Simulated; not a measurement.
# GaN (P6_3mc): N_i (6-fold void), q = −3, part 2 of 2

Aim: the structure, spin and electronic states of N_i (6-fold void) in GaN (P6_3mc) with charge −3. The model is a cell of 72 host atoms with 1 N put in.

Plane-wave PAW DFT, r2SCAN and HSE06; relaxation and single points of a defect supercell at fixed charge in a uniform background.

So far. Step 3 (Single point on the relaxed structure): Under r2SCAN at the first k-point of a 2×2×2 shifted mesh, the highest filled state is spread over 5 of 73 atoms, and the lowest empty one, 2.12 eV above it, is spread over 67 of 73 atoms.

### Step 4. Geometry, HSE06

Level of this step: plane-wave PAW DFT, HSE06; relaxation of all atoms of a supercell at fixed charge in a uniform background; PAW set soft_1.

A change of functional changes the forces, most of all where a carrier localises, so the structure is relaxed again under HSE06.

The sampling is now one point at (¼, ¼, ¼).

File qm3.hrelax/input.yaml:

```yaml
crystal:
  checkpoint: "../qm3.relax.run"
  host: checkpoint
total_charge: -3
basis:
  ecutwfc: 420
  xc_grid: 2
hamiltonian:
  xc: hse06
  pseudopotentials: { kind: paw, paw: { folder: soft_1 } }
kpoints:
  mp_grid: { grid: [1, 1, 1], shift: [0.25, 0.25, 0.25] }
scf:
  occupations: { method: fixed }
  max_iter: 100
output:
  forces: true
  charged_corrections:
    epsilon: [5.83, 5.83, 6.02]
    static_epsilon: [10.1, 10.1, 11.19]
    defect_position: [0.72109, 0.775513, 0.34375]
relax:
  f_tol: 0.03
  max_steps: 40
  escape_saddle: false
checkpoint:
  write: "../qm3.hrelax.run"
  compress: false
  write_wavefunctions: true
  write_every: 100000
```

Started as:

```
$ dft run input.yaml --threads 32 --pin off --max-ram 84787MiB --backend cuda --events-out ev --progress --plain --runs-dir out --max-vram 78GiB
```

Numbers of over 12 decimals in the logs are rounded to 6 here.

The log of the run:

```text
[...]
Warning: kpoints.mp_grid.shift: disabling space-group detection — at a shift other than 0 and half a step a hybrid functional's run that is held to the crystal's symmetry can end above its lowest state, and by default nothing tells of it, so the full k-mesh [...]
[...]
exact exchange: scf.exx.singularity resolves to wigner_seitz, which cuts the screened interaction at the faces of the exchange supercell's Wigner-Seitz cell, so that each pair interacts once, at the shortest of its separations (the periodic images that this [...]
[...]
davidson cushion auto → on  (no smearing: the cushion is to keep the highest requested band from converging to the state above it; pin scf.eigensolver.cushion to override)
[...]
Crystal: 73 atoms, lattice volume = 818.845 Å³
Basis set: ecut = 420 eV, 15995 PW (Γ), exchange–correlation on 128×128×144 points (8 copies of the dense FFT grid, shifted against one another)
[...]
Free energy (F): -150405.967686 eV
[...]
Internal energy: -150405.967686 eV  (E = F + TS)
E sigma→0 (E₀):  -150405.967686 eV
Fermi energy:    10.764225 eV
[...]
--- Forces (eV/Å), atoms counted from 1 ---
  atom   1  Ga     0.00003674    -0.00050799    -0.01179189
  atom   2  Ga    -0.00155249     0.00033899    -0.01109826
  [... 4 atoms left out ...]
  [... 67 more lines of this table ...]
  max |Σ_I F_I| component: 1.74e-3 eV/Å
[...]
--- Band table (eV) ---
[...]
guard bands above this table: 37 of the run's 401 bands. The solve was not asked for them (output.publish_guard_bands: true or output.eigenvalues: true publishes all)
--- Relaxed structure (2 steps of the walk, 2 accepted, 0 SCFs on fresh bases) ---
  F+E_penalty+E_count = -150405.96768592 eV   max|allowed force component| = 2.763e-2 eV/Å
  atoms:
    - { symbol: Ga, position: [0.223803, 0.111549, 0.250667] }
    - { symbol: Ga, position: [0.112756, 0.222933, 0.495987] }
    [... 4 atoms left out ...]
  [... 67 more lines of this table ...]
```

Wall time 13 s (1 × NVIDIA GB200 with 32 threads of Arm Neoverse V2, shared host); peak memory 2.5 GiB.

Hardly anything moved in the relaxation; the energy changed by under 0.2 meV an atom.

The largest force component ends at 0.0276 eV/Å, within the tolerance of 0.03 eV/Å. The energy fell by 0.00 eV.

Neighbours of N73 at the end:

```tsv
atom	distance (Å)
Ga41	1.891
Ga33	1.934
Ga65	1.934
Ga34	2.202
Ga66	2.208
N43	2.343
N35	2.384
N67	2.385
Ga58	2.417
```

### Step 5. Single point on the relaxed structure

This run also reports how far each state near the gap is spread.

File qm3.hyb/input.yaml:

```yaml
crystal:
  checkpoint: "../qm3.hrelax.run"
  host: checkpoint
total_charge: -3
basis:
  ecutwfc: 420
  xc_grid: 2
hamiltonian:
  xc: hse06
  pseudopotentials: { kind: paw, paw: { folder: soft_1 } }
kpoints:
  mp_grid: { grid: [1, 1, 1], shift: [0.25, 0.25, 0.25] }
scf:
  occupations: { method: fixed }
  max_iter: 100
output:
  forces: true
  charged_corrections:
    epsilon: [5.83, 5.83, 6.02]
    static_epsilon: [10.1, 10.1, 11.19]
    defect_position: [0.72109, 0.775513, 0.34375]
  eigenvalues: true
  eigenstates: { localisation: true }
checkpoint:
  read: "../qm3.hrelax.run"
  write: "../qm3.hyb.run"
  compress: false
  write_wavefunctions: false
  write_every: 100000
```

The log of the run:

```text
[...]
GPU FFT provider: cuFFT
GPU libraries: cuBLAS 13.8.1, cuFFT 12.4.0, cuSOLVER 12.3.2
[...]
Crystal: 73 atoms, lattice volume = 818.845 Å³
Basis set: ecut = 420 eV, 15995 PW (Γ), exchange–correlation on 128×128×144 points (8 copies of the dense FFT grid, shifted against one another)
Bands: 401, of which v1, the nominal top of the filled ones, is band 328 counted from 1 (327 counted from 0)
Symmetry: 1 space group operations
k-points: 1
[...]
GPU buffer pool allocated for 294912 grid points (all kernels)
GPU transforms: local potential and band sums: pruned to the plane-wave sphere, on 64×64×72
[...]
Exchange kernel: α = 0.2500, screened, ω = 0.2079 Å⁻¹, Wigner–Seitz truncation, v(0) = 874.4011 eV·Å³, q-mesh 1×1×1, nearest image of the exchange supercell L = 9.55 Å, pair-density grid 45×45×48, without the augmentation charges, whose exchange is taken in [...]
Frozen-core exchange: fock
[...]
SCF iter   2: F=-150405.967686 eV  HF=-150405.967686 eV  |Δ(HF+E_count)|=   1.75e-9  Δρ=1.84e-6  dr2=5.78e-8  Hψ=1079
SCF 1 converged in 2 iterations: F = -150405.967686 eV  dr2 = 5.78e-8
  Residual-converged pass: ⟨swp⟩=2.0  Hψ=810  notcnv=0  max |occ|·‖R‖ = 5.4e-6 eV (tolerance 6.7e-6 eV)  dr2=5.87e-8  dr2_onsite=5.08e-9  max |Δocc| = 0.0e0
[...]
hybrid outer 1: dexx = +7.380e-9 eV, tail = 1.29e-7 eV
[...]
SCF 2 converged in 5 iterations: F = -150405.967686 eV  dr2 = 2.53e-10
[...]
Free energy (F): -150405.967686 eV
[...]
Internal energy: -150405.967686 eV  (E = F + TS)
E sigma→0 (E₀):  -150405.967686 eV
Fermi energy:    10.764171 eV
[...]
--- Forces (eV/Å), atoms counted from 1 ---
  atom   1  Ga     0.00008191    -0.00050962    -0.01180935
  atom   2  Ga    -0.00154091     0.00030017    -0.01096360
  [... 4 atoms left out ...]
  [... 67 more lines of this table ...]
  max |Σ_I F_I| component: 1.69e-5 eV/Å
[...]
--- Band table (eV) ---
[...]
```

Run time: 7.4 s. Hardware: 1 × NVIDIA GB200 with 32 threads; peak memory 2.5 GiB; 39 s of CPU time.

Under HSE06 at one point at (¼, ¼, ¼), the highest filled state is spread over 5 of 73 atoms, and the lowest empty one, 2.93 eV above it, is spread over 67 of 73 atoms.

From the caveats of place-levels on the HSE06 run of this state at one point at (¼, ¼, ¼), each cut to its opening words:

- charge −3: how wide its charge is, is not read beside other atoms or cores, and a band state would take no correction
- charge −3: the far atoms show a dipole or second moment of the defect's charge, for which the correction takes or leaves out 0.074 eV: further moments aren't read, and [...]
- charge −3: its displacements don't fall off away from the defect: farther atoms stand 0.053 Å off the host's places

### Step 6. Results

```
charge                                                                    : −3
total moment                                                              : none, the run has no spin polarisation
energy gained in the first finished relaxation of this state as set up    : 9.32 eV, from the start as set up
largest displacement from the places given at the start (HSE06)           : 0.86 Å, counted against the far atoms
neighbours of N73 (HSE06)                                                 : Ga 1.89, Ga 1.93, Ga 1.93, Ga 2.20, Ga 2.21, N 2.34, N 2.38, N 2.38 Å
highest filled state at the first k-point (r2SCAN, 2×2×2 shifted mesh)    : spread over 5 of 73 atoms
lowest empty state at the first k-point (r2SCAN, 2×2×2 shifted mesh)      : 2.12 eV above it, spread over 67 of 73 atoms
highest filled state at the first k-point (HSE06, one point at (¼, ¼, ¼)) : spread over 5 of 73 atoms
lowest empty state at the first k-point (HSE06, one point at (¼, ¼, ¼))   : 2.93 eV above it, spread over 67 of 73 atoms
```

**Reading.** At charge −3 the cell relaxes by 9.32 eV from its start (a figure that depends in part on that start) in its first finished relaxation; after the last one (HSE06) atoms stand up to 0.86 Å from the places given at the start; at the first k-point (r2SCAN, 2×2×2 shifted mesh) the highest filled state is spread over 5 of 73 atoms and the lowest empty one lies 2.12 eV above it. place-levels (HSE06) holds charge −3 at 0 μB (lowest) and 2 μB (1.55 eV over the lowest), and puts (−2/−3) at 3.76 eV (no change of the lowest state) above the valence top, with a gap of 3.20 eV. The energy fell by 9.316 eV from the randomly displaced start; against the sites as typed, N73 ends farthest off, by 0.85 Å, once the mean shift is taken out. N73 ends 0.85 Å from where it was put, so the defect's name tells the start alone. Under r2SCAN at a 2×2×2 shifted mesh, the place-levels run that reads this state adds a band-filling term of -0.29 eV, which it does where it finds carriers beyond a band edge of the host. Limits (HSE06 results): one k-point off the zone centre stands for the whole zone.

[Logs are printed without paths, hosts, clocks, repeated set-up lines and the standing remarks that a program may print on its own settings, such as how far it seeks lower states.]

[Hosts, paths, dates, database ids (printed as entryN), source tags and the programs' standing remarks are cut or masked in the printed files.]

[A defect's name tells the site on which it was built; relaxed atoms can leave that site.]

[For some hosts the program warned that the k-mesh of the response run may be too coarse for force constants and the static dielectric constant; such warnings are not shown here.]
